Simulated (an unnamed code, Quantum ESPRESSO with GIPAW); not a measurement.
# Working through the 1H shielding tensor of Al2Si2O5(OH)4

A GIPAW calculation (PBEsol, plane-wave PAW, Quantum ESPRESSO with GIPAW in a patched development version; no macroscopic shape term) gives this shielding tensor, in ppm and Cartesian axes, for one H site of Al2Si2O5(OH)4 (atom 17; bound to O; site symmetry m):

```
     29.726        0.000       -0.842
      0.000       16.945        0.000
     -1.234        0.000       12.769
```

The cell is the Cm form of a database entry, atoms relaxed, static and at 0 K.

Shifts follow from reference lines fitted to measured solids with this functional and these files. 1H: δ = (29.71 − σ) / 1.204, zero at TMS, fitted to 11 measured values, from Ca(BH4)2, Ca(OH)2, CsH2PO4, LiBH4, LiH, MgH2, NaH, NaOH and NH4H2PO4, with a scatter of 0.61 ppm r.m.s., with σ taken with the shape term of a sphere (8.3 ppm here). Kinds of site that fitted badly were split off after the misses were seen, so the scatter is that of the points kept.

**Task.** Find the isotropic shielding, the principal values, span and skew, and the reduced anisotropy and asymmetry, and turn them into shifts.

1. The isotropic value is a third of the trace: (29.726 + 16.945 + 12.769) / 3 = 19.81 ppm.

2. Line positions depend to first order on the symmetric part alone, (σ + σᵀ)/2. The antisymmetric part, at most 0.20 ppm here, drops out. Less the isotropic value, the symmetric part is

```
      9.913        0.000       -1.038
      0.000       -2.868        0.000
     -1.038        0.000       -7.044
```

3. For this traceless matrix D, let p = tr(D²)/6 = 26.38 and q = det(D)/2 = 101.7. With φ = arccos(q / p^(3/2)) / 3 = 13.78°, the eigenvalues are 2√p cos(φ + 120°·m): 9.98, -2.87 and -7.11. So σ11 = 12.71, σ22 = 16.95 and σ33 = 29.79 ppm.

4. Span Ω = σ33 − σ11 = 17.08 ppm. Skew κ = 3(σ_iso − σ22)/Ω = 0.50.

5. In the Haeberlen order, zz is the value farthest from σ_iso (29.79), yy the nearest (16.95). The reduced anisotropy is σ_zz − σ_iso = 9.98 ppm and η = (σ_yy − σ_xx)/(σ_zz − σ_iso) = 0.42.

6. On the shift scale δ = (29.71 − σ − 8.28) / 1.204: δ_iso = 1.34 ppm, δ11 = 7.24, δ22 = 3.72, δ33 = -6.94 ppm. From the shielding alone, a static powder pattern of a rigid site has its edges at δ11 and δ33 and its peak at δ22; dipolar couplings among these abundant spins would blur it. The line's scatter, 0.61 ppm, is the least error to expect on δ_iso. The slope was fitted to isotropic values, so its use on principal values is an assumption. The sphere's term is a rough estimate taken as isotropic; its anisotropy can move the principal values by a few ppm, most in hexagonal and trigonal cells, where this build's susceptibility is unreliable.

Measured cost of this study's runs, whether or not they are used above (PBEsol, Al2Si2H4O9, 17 atoms, k-mesh 4×4×3, cutoff 55 Ry), all on 4 MPI ranks of Arm Neoverse V1, shared host:

| program | run | wall time |
| --- | --- | --- |
| Quantum ESPRESSO's pw.x | SCF | 2.8 min |
| Quantum ESPRESSO's gipaw.x | NMR shieldings | 17 min |

Each time is that of one step. Some steps read the files of earlier runs, which need not all be listed here.

[Banner, clock, file and message-heading lines were taken out of the pw.x and gipaw.x logs.]

[Logs are printed without paths, hosts, clocks, repeated set-up lines and the standing remarks that a program may print on its own settings, such as how far it seeks lower states.]

[Hosts, paths, dates, database ids (printed as entryN), source tags and the programs' standing remarks are cut or masked in the printed files.]

[This study's Quantum ESPRESSO runs used a patched development version (8.0dev).]
